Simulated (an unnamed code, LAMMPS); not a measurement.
# Gaps and forces of glassy 85GeO2-15Al2O3 (mol %) (86 atoms) up the ladder of functionals

Wanted: a ladder of functionals for glassy 85GeO2-15Al2O3 (mol %) (86 atoms) at one geometry.

Calculated with the unnamed code; Kohn-Sham DFT, PBE, PAW (set soft_2), plane waves.

## 1. The starting structure

The cell holds 86 atoms: 22 Ge, 8 Al and 56 O. Its edges and angles: a = 10.611 Å, b = 10.611 Å, c = 10.611 Å, α = 90.0°, β = 90.0°, γ = 90.0°. 86 atoms (22 Ge, 8 Al, 56 O) placed at random at 3.55 g/cm³, melted at 4000 K for 10 ps at fixed volume with the Morse and Coulomb pair potential with partial charges (Pedone, Malavasi, Menziani, Cormack and Segre, J. Phys. Chem. B 110, 11780 (2006)). Quenched from 4000 K to 300 K at 25 K/ps and fixed volume, held 10 ps at zero pressure, then minimised at fixed cell.

Before any run, some limits are plain. The quench rate of 25 K/ps is orders of magnitude faster than experiment, which tends to freeze in extra defects. The starting topology of bonds comes from the classical model, and needn't be the one that DFT or experiment would give. The Brillouin zone is sampled at Γ only, in a cell whose shortest periodic width is 11 Å.

## 2. Making the structure

A classical potential supplies the starting structure, since it reaches far longer times than DFT.

This step: classical MD, Morse and Coulomb pair potential with partial charges (Pedone, Malavasi, Menziani, Cormack and Segre, J. Phys. Chem. B 110, 11780 (2006)) (LAMMPS 22 Jul 2025 - Update 4).

in.lmp

```
# melt-quench of Ge22Al8O56
units metal
atom_style charge
boundary p p p
region box block 0 10.8211 0 10.8211 0 10.8211
create_box 3 box
mass 1 72.6300   # Ge
mass 2 26.9815   # Al
mass 3 15.9990   # O
create_atoms 1 random 22 322413 NULL overlap 1.5 maxtry 2000
create_atoms 2 random 8 322420 NULL overlap 1.5 maxtry 2000
create_atoms 3 random 56 322427 NULL overlap 1.5 maxtry 2000
pair_style hybrid/overlay pedone 5.5 coul/long 8.0
pair_coeff * * coul/long
pair_coeff 1 3 pedone 0.158118 2.294230 2.261313 5   # Ge-O
pair_coeff 2 3 pedone 0.361581 1.900442 2.164818 0.9   # Al-O
pair_coeff 3 3 pedone 0.042395 1.379316 3.618701 22   # O-O
set type 1 charge 2.4
set type 2 charge 1.8
set type 3 charge -1.2
kspace_style pppm 1.0e-4
neigh_modify delay 0 every 1 check yes
thermo_style custom step time temp pe press density
thermo_modify norm yes
timestep 0.002
thermo 100
min_style cg
minimize 1e-4 1e-4 200 2000
reset_timestep 0
velocity all create 4000 322414 mom yes dist gaussian
fix lim all nve/limit 0.05
fix lan all langevin 4000 4000 0.2 322415 zero yes
thermo 500
run 1000 post no
# [... 10 lines left out ...]
thermo 1666
fix md all npt temp 300 300 0.2 iso 0 0 2
run 5000 post no
unfix md
thermo 100
min_style cg
minimize 0 1e-3 2000 20000
write_dump all custom glass.dump id type xs ys zs modify sort id
```

On the command line:

```sh
> lmp -in in.lmp -log none -nocite
```

Numbers of over 12 decimals in the logs are rounded to 6 here.

What it wrote:

```text
LAMMPS (22 Jul 2025 - Update 4)
Created orthogonal box = (0 0 0) to (10.8211 10.8211 10.8211)
Created 22 atoms
Created 8 atoms
Created 56 atoms
PPPM initialization ...
  G vector (1/distance) = 0.38310146
  grid = 12 12 12
  estimated relative force accuracy = 5.8863267e-05
   Step          Time           Temp          PotEng         Press         Density
         0   0              0             -1.007281       502299.78      3.5509862
        91   0.182          0             -15.664124     -20385.313      3.5509862
Minimization stats:
  Stopping criterion = energy tolerance
[... 37 lines left out ...]
     84966   169.932        339.41502     -15.790068      14548.807      3.7752532
     85000   170            301.66382     -15.781956     -8808.9722      3.7657529
   Step          Time           Temp          PotEng         Press         Density
     85000   170            301.66382     -15.781955     -8807.9857      3.7657529
     85021   170.042        301.66382     -15.826744      3040.9729      3.7657529
Minimization stats:
  Stopping criterion = linesearch alpha is zero
  Energy initial, next-to-last, final =
     -15.7819551592388   -15.826744381761   -15.826744381761
  Force two-norm initial, final = 12.893059 0.51237122
  Iterations, force evaluations = 21 75
```

## 3. Plane-wave single point

This run is the reference for what follows, at a cutoff of 420 eV.

input.yaml

```yaml
crystal:
  lattice:
    - [10.61135, 0.0, 0.0]
    - [0.0, 10.61135, 0.0]
    - [0.0, 0.0, 10.61135]
  atoms:
    - { symbol: Ge, position: [0.69156, 0.32319, 0.40961] }
    - { symbol: Ge, position: [0.30409, 0.47016, 0.71458] }
    - { symbol: Ge, position: [0.82227, 0.5285, 0.08053] }
    - { symbol: Ge, position: [0.51128, 0.00944, 0.75289] }
    - { symbol: Ge, position: [0.02603, 0.97174, 0.25878] }
    - { symbol: Ge, position: [0.71373, 0.73376, 0.88639] }
    - { symbol: Ge, position: [0.97924, 0.3131, 0.96774] }
    - { symbol: Ge, position: [0.6714, 0.79343, 0.56889] }
    - { symbol: Ge, position: [0.81803, 0.05527, 0.47677] }
    - { symbol: Ge, position: [0.3916, 0.28126, 0.07275] }
    - { symbol: Ge, position: [0.05792, 0.51592, 0.29996] }
    - { symbol: Ge, position: [0.77127, 0.16102, 0.84096] }
    - { symbol: Ge, position: [0.81761, 0.53656, 0.57792] }
    - { symbol: Ge, position: [0.40338, 0.75558, 0.88691] }
    - { symbol: Ge, position: [0.03052, 0.5856, 0.81856] }
    - { symbol: Ge, position: [0.30227, 0.57017, 0.11121] }
    - { symbol: Ge, position: [0.03068, 0.96814, 0.69235] }
    - { symbol: Ge, position: [0.53347, 0.93523, 0.24748] }
    - { symbol: Ge, position: [0.11439, 0.75397, 0.47592] }
    - { symbol: Ge, position: [0.57799, 0.62167, 0.26242] }
    - { symbol: Ge, position: [0.2709, 0.17261, 0.6538] }
    - { symbol: Ge, position: [0.4059, 0.19488, 0.37805] }
    - { symbol: Al, position: [0.39937, 0.77438, 0.587] }
    - { symbol: Al, position: [0.70743, 0.2543, 0.10263] }
    - { symbol: Al, position: [0.32684, 0.99043, 0.01127] }
    - { symbol: Al, position: [0.15292, 0.23523, 0.2227] }
    - { symbol: Al, position: [0.03399, 0.87498, 0.96608] }
    - { symbol: Al, position: [0.59775, 0.42012, 0.78071] }
    - { symbol: Al, position: [0.52687, 0.52962, 0.52667] }
    - { symbol: Al, position: [0.78959, 0.97398, 0.08026] }
    - { symbol: O, position: [0.72345, 0.92546, 0.49469] }
    - { symbol: O, position: [0.55543, 0.70446, 0.90846] }
    - { symbol: O, position: [0.92185, 0.04384, 0.60089] }
    - { symbol: O, position: [0.68389, 0.29806, 0.81915] }
    - { symbol: O, position: [0.24207, 0.31894, 0.71099] }
    - { symbol: O, position: [0.0223, 0.72129, 0.90656] }
    - { symbol: O, position: [0.17931, 0.57988, 0.21108] }
    - { symbol: O, position: [0.71205, 0.77385, 0.72915] }
    - { symbol: O, position: [0.05684, 0.82667, 0.61215] }
    - { symbol: O, position: [0.31308, 0.41916, 0.04997] }
    - { symbol: O, position: [0.0648, 0.84482, 0.34952] }
    - { symbol: O, position: [0.9068, 0.0449, 0.34225] }
    - { symbol: O, position: [0.02097, 0.46198, 0.92589] }
    - { symbol: O, position: [0.0596, 0.60465, 0.43752] }
    - { symbol: O, position: [0.07227, 0.25164, 0.07925] }
    - { symbol: O, position: [0.7808, 0.67933, 0.51477] }
    - { symbol: O, position: [0.38005, 0.49552, 0.57214] }
    - { symbol: O, position: [0.34046, 0.25066, 0.23333] }
    - { symbol: O, position: [0.42916, 0.923, 0.87217] }
    - { symbol: O, position: [0.16902, 0.05244, 0.68781] }
    - { symbol: O, position: [0.601, 0.51483, 0.38384] }
    - { symbol: O, position: [0.29591, 0.1819, 0.49349] }
    - { symbol: O, position: [0.44661, 0.4532, 0.79936] }
    - { symbol: O, position: [0.27463, 0.77077, 0.49116] }
    - { symbol: O, position: [0.42534, 0.93156, 0.12648] }
    - { symbol: O, position: [0.65609, 0.49046, 0.64332] }
    - { symbol: O, position: [0.75345, 0.85029, 0.9859] }
    - { symbol: O, position: [0.81519, 0.42012, 0.46903] }
    - { symbol: O, position: [0.96898, 0.95622, 0.83951] }
    - { symbol: O, position: [0.09821, 0.35994, 0.30854] }
    - { symbol: O, position: [0.73517, 0.18914, 0.49575] }
    - { symbol: O, position: [0.92192, 0.22498, 0.84555] }
    - { symbol: O, position: [0.41807, 0.13131, 0.71155] }
    - { symbol: O, position: [0.14406, 0.07802, 0.25055] }
    - { symbol: O, position: [0.91892, 0.55361, 0.7006] }
    - { symbol: O, position: [0.67447, 0.99053, 0.19108] }
    - { symbol: O, position: [0.50464, 0.90426, 0.62983] }
    - { symbol: O, position: [0.55174, 0.28578, 0.06814] }
    - { symbol: O, position: [0.66255, 0.05308, 0.78661] }
    - { symbol: O, position: [0.93485, 0.54006, 0.19515] }
    - { symbol: O, position: [0.83051, 0.36562, 0.04413] }
    - { symbol: O, position: [0.17442, 0.55761, 0.75052] }
    - { symbol: O, position: [0.72107, 0.28348, 0.25702] }
    - { symbol: O, position: [0.36611, 0.72357, 0.73558] }
    - { symbol: O, position: [0.76902, 0.12638, 0.00703] }
    - { symbol: O, position: [0.52527, 0.29323, 0.4284] }
    - { symbol: O, position: [0.31563, 0.6795, 0.99486] }
    - { symbol: O, position: [0.69215, 0.58348, 0.15735] }
    - { symbol: O, position: [0.78782, 0.59691, 0.93428] }
    - { symbol: O, position: [0.95463, 0.93563, 0.11418] }
    - { symbol: O, position: [0.34384, 0.1489, 0.99894] }
    - { symbol: O, position: [0.56498, 0.78103, 0.29082] }
    - { symbol: O, position: [0.43625, 0.58049, 0.20041] }
    - { symbol: O, position: [0.47312, 0.05161, 0.34363] }
    - { symbol: O, position: [0.1861, 0.92381, 0.98665] }
    - { symbol: O, position: [0.53718, 0.69426, 0.5411] }
kpoints:
  mp_grid: { grid: [1, 1, 1] }
hamiltonian:
  xc: pbe
scf:
  occupations: { method: fixed }
output:
  forces: true
  stress: true
  populations: true
  dos:
    method: { smearing: { sigma: 0.08 } }
    de: 0.1
    projected: { site_lists: { Al: [Al], Ge: [Ge], O: [O] } }
  eigenvalues: true
  write_density: true
  write_potential: true
  volumetric_format: npy
```

On the command line:

```sh
> dft run input.yaml --threads 4 --pin off --max-ram 8192MiB --backend cpu --events-out ev --progress --plain --runs-dir out
```

What it wrote:

```text
Engine: dft, aarch64-unknown-linux-gnu
Pseudopotentials: kind: paw
Pseudopotential: Ge, paw, valence charge 14, recommended cutoff 420 eV (normal), Ge.paw
Pseudopotential: Al, paw, valence charge 3, recommended cutoff 420 eV (normal), Al.paw
Pseudopotential: O, paw, valence charge 6, recommended cutoff 420 eV (normal), O.paw
Functional definition: PBE
  parameter kappa = 0.804
  parameter beta = 0.066725
  exchange = pbe_x(kappa = kappa, mu = beta*pi^2/3)
  correlation = pbe_c(beta = beta)
Crystal: 86 atoms, lattice volume = 1194.846 Å³
Basis set: ecut = 420 eV, 23439 PW (Γ), exchange–correlation on 144×144×144 points (8 copies of the dense FFT grid, shifted against one another)
Bands: 420, of which v1, the nominal top of the filled ones, is band 334 counted from 1 (333 counted from 0)
Symmetry: 1 space group operations
Space group: P1 (ITA 1), of the structure as read, at distance tolerance 1.1e-4 Å
k-points: 1
Non-local potential: Ge, projectors of the file, l = 0: 2, l = 1: 2, l = 2: 3, l = 3: 1
Non-local potential: Al, projectors of the file, l = 0: 2, l = 1: 2, l = 2: 1
Non-local potential: O, projectors of the file, l = 0: 2, l = 1: 2, l = 2: 1
PAW form: soft (Blöchl's): semilocal exchange-correlation on the pseudo side does not see the compensation charge
PAW one-centre angular grid: Ge, 590 points (default); XC on 64 Gauss nodes
PAW one-centre angular grid: Al, 110 points (default); XC on 64 Gauss nodes
PAW one-centre angular grid: O, 110 points (default); XC on 64 Gauss nodes
Initial density: superposition of atomic densities (neutral atoms: chi_scale 0, normalization atom), corrected by the library's trained network
Initial wavefunctions: pseudopotential atomic-orbital guess
Functional: x = pbe(κ = 0.804, μ = 0.219515), c = pbe(β = 0.066725)
SCF iter   1: F=—  HF=-130573.845047 eV  |F-HF|=—  |Δ(HF+E_count)|=         —  Δρ=2.73e-3  dr2=9.02e-2  ethr=1.77e-3  ⟨swp⟩=5.0  Hψ=1397  notcnv=0  defer=84
preconditioner: auto → Resta (q_TF=auto, 2.476 Å⁻¹)  ε∞=2.8  [insulator: Δε(μ)=2.153 eV  Ē_g=20.517 eV  n_scr=304 (ndim 8)  ℏωp=27.8 eV  f_vac=0.192  ε∞_Penn≈2.8]
SCF iter   2: F=—  HF=-130573.849864 eV  |F-HF|=—  |Δ(HF+E_count)|=   4.82e-3  Δρ=1.46e-3  dr2=1.85e-2  ethr=1.35e-5  ⟨swp⟩=3.0  Hψ=710  notcnv=0  defer=84
SCF iter   3: F=—  HF=-130573.852799 eV  |F-HF|=—  |Δ(HF+E_count)|=   2.94e-3  Δρ=5.79e-4  dr2=4.46e-3  ethr=2.77e-6  ⟨swp⟩=2.0  Hψ=545  notcnv=0  defer=84
SCF iter   4: F=—  HF=-130573.853055 eV  |F-HF|=—  |Δ(HF+E_count)|=   2.56e-4  Δρ=1.61e-4  dr2=3.06e-4  ethr=6.68e-7  ⟨swp⟩=2.0  Hψ=539  notcnv=0  defer=84
SCF iter   5: F=—  HF=-130573.853181 eV  |F-HF|=—  |Δ(HF+E_count)|=   1.26e-4  Δρ=1.05e-4  dr2=1.06e-4  ethr=4.59e-8  ⟨swp⟩=2.0  Hψ=664  notcnv=0  defer=80
SCF iter   6: F=—  HF=-130573.853182 eV  |F-HF|=—  |Δ(HF+E_count)|=   9.28e-7  Δρ=2.24e-5  dr2=5.48e-6  ethr=1.58e-8  ⟨swp⟩=2.0  Hψ=562  notcnv=0  defer=78
SCF iter   7: F=—  HF=-130573.854246 eV  |F-HF|=—  |Δ(HF+E_count)|=   1.06e-3  Δρ=1.15e-5  dr2=1.25e-6  ethr=8.20e-10  ⟨swp⟩=2.0  Hψ=753  notcnv=0  defer=77
SCF iter   8: F=—  HF=-130573.854247 eV  |F-HF|=—  |Δ(HF+E_count)|=   4.86e-7  Δρ=4.85e-6  dr2=2.24e-7  ethr=1.87e-10  ⟨swp⟩=2.0  Hψ=660  notcnv=0  defer=77
SCF iter   9: F=-130573.854247 eV  HF=-130573.854247 eV  |F-HF|=2.94e-9  |Δ(HF+E_count)|=   1.23e-7  Δρ=1.57e-6  dr2=2.74e-8  ethr=1.50e-11  ⟨swp⟩=17.0  Hψ=3186  notcnv=0
SCF 1 converged in 9 iterations: F = -130573.854247 eV  dr2 = 2.74e-8
  greatest PAW one-centre occupation: 0.999 electrons in one spin orbital (limit 2), on the Ge atom at site 7 (counted from 0), in its partial waves of l = 2
SCF converged after 9 iterations
Free energy (F): -130573.854247 eV
Harris-Foulkes:  -130573.854247 eV  (|F-HF|=2.94e-9)
Internal energy: -130573.854247 eV  (E = F + TS)
E sigma→0 (E₀):  -130573.854247 eV
Fermi energy:    4.088740 eV
--- Per-component energies (eV) ---
  E_band       = -5728.402221
  E_kinetic    = 12563.032082
  E_local      = -94156.981949  (includes V_loc(G=0)·N_el)
  E_nonlocal   = 12177.635007
  E_hartree    = 39898.739724
  E_xc         = -6084.885545
  E_vxc        = -6896.132257  (∫ρ·V_xc dr)
  E_paw        = -57227.210399  (= ΣΔE_a)
  E_vpaw       = -9213.587173  (= ΣTr[D̂ρ^β])
  E_aug_tail   = 0.149414  (compensation charges beyond the density's cutoff)
  E_ewald      = -37744.332581
  E_smearing   = -0.000000  (= −TS)
  E_closure    = 0.000000  (closes the sum)
  Σ components = -130573.854247   (vs F -130573.854247, Δ=0.00e0)
--- Forces (eV/Å), atoms counted from 1 ---
  atom   1  Ge    -0.46322688    -0.49890656    -1.18318252
  atom   2  Ge     1.57539595    -0.17426722    -0.28463135
  atom   3  Ge     0.06263141     0.63558046     0.60198451
  atom   4  Ge    -0.63363584    -0.82239848    -0.27678588
  atom   5  Ge     0.31668830     0.02924617     1.54437417
  atom   6  Ge    -1.08465231     1.15044728    -0.37265316
  atom   7  Ge    -0.07849865     0.25700008     0.74640039
  atom   8  Ge     0.22803407    -0.32529546     1.55838625
  atom   9  Ge     0.94263130    -0.69455953    -0.05985586
  atom  10  Ge     1.53434123    -0.42052477     0.06862292
  atom  11  Ge     0.72487043    -0.66508119    -1.07570885
  atom  12  Ge    -0.88965361     0.80966692     0.12293140
  atom  13  Ge    -1.34086216     0.65664530     1.03289159
  atom  14  Ge     1.48614622    -0.06621046    -1.09823500
[...]
atom  85  O     -0.36519488    -0.46587704     0.07300530
  atom  86  O     -0.56595042     0.49881433    -0.65039145
  max |Σ_I F_I| component: 2.31e-4 eV/Å
--- Stress (GPa, compression-positive) ---
        7.839354      -0.033252      -0.859794
       -0.033251       9.061656      -0.813487
       -0.859788      -0.813489       8.918549
  P = ⅓ Tr σ = 8.6065 GPa (86.065 kbar)
--- Band table (eV) ---
  k-point 0: bands = ["-21.1030", "-21.0045", "-20.8083", "-20.7873", [... 404 levels ...], "13.9953", "14.0257", "14.0439", "14.0816", "14.1501", "14.1883", "14.1965", "14.2745", "14.3022", "14.3364", "14.4038", "14.4936"]
--- Löwdin populations: 86 sites ---
  site symbol       q [e]
     0     Ge     12.3882
     1     Ge     12.3469
     2     Ge     12.3609
[...]
85      O      6.8090
  spilling = 0.005485 (of n_electrons = 668.000000)
```

Elapsed: 22 s, on 4 threads of Arm Neoverse V2, shared host; peak memory 1.6 GiB; 81 s of CPU time.

The column dr2 measures how far the density is from self-consistency, as an energy; F and HF (Harris–Foulkes) agree once it is small.

The run gave:

```yaml
free_energy: -130573.8542 eV
free_energy_per_atom: -1518.3006 eV/atom
scf_cycles: 9
pressure: 8.607 GPa
r_m_s_force_component: 0.8022 eV/Å
longest_force: 2.482 eV/Å
fermi_energy: 4.089 eV
spacing_of_highest_filled_and_lowest_empty_level: 2.07 eV
spilling_of_the_projection: 0.005485
```

The r.m.s. force component of 0.80 eV/Å and the pressure of 8.6 GPa set the scale for the differences below.

[end of part 1 of 4]

[Logs are printed without paths, hosts, clocks, repeated set-up lines and the standing remarks that a program may print on its own settings, such as how far it seeks lower states.]

[Hosts, paths, dates, database ids (printed as entryN), source tags and the programs' standing remarks are cut or masked in the printed files.]
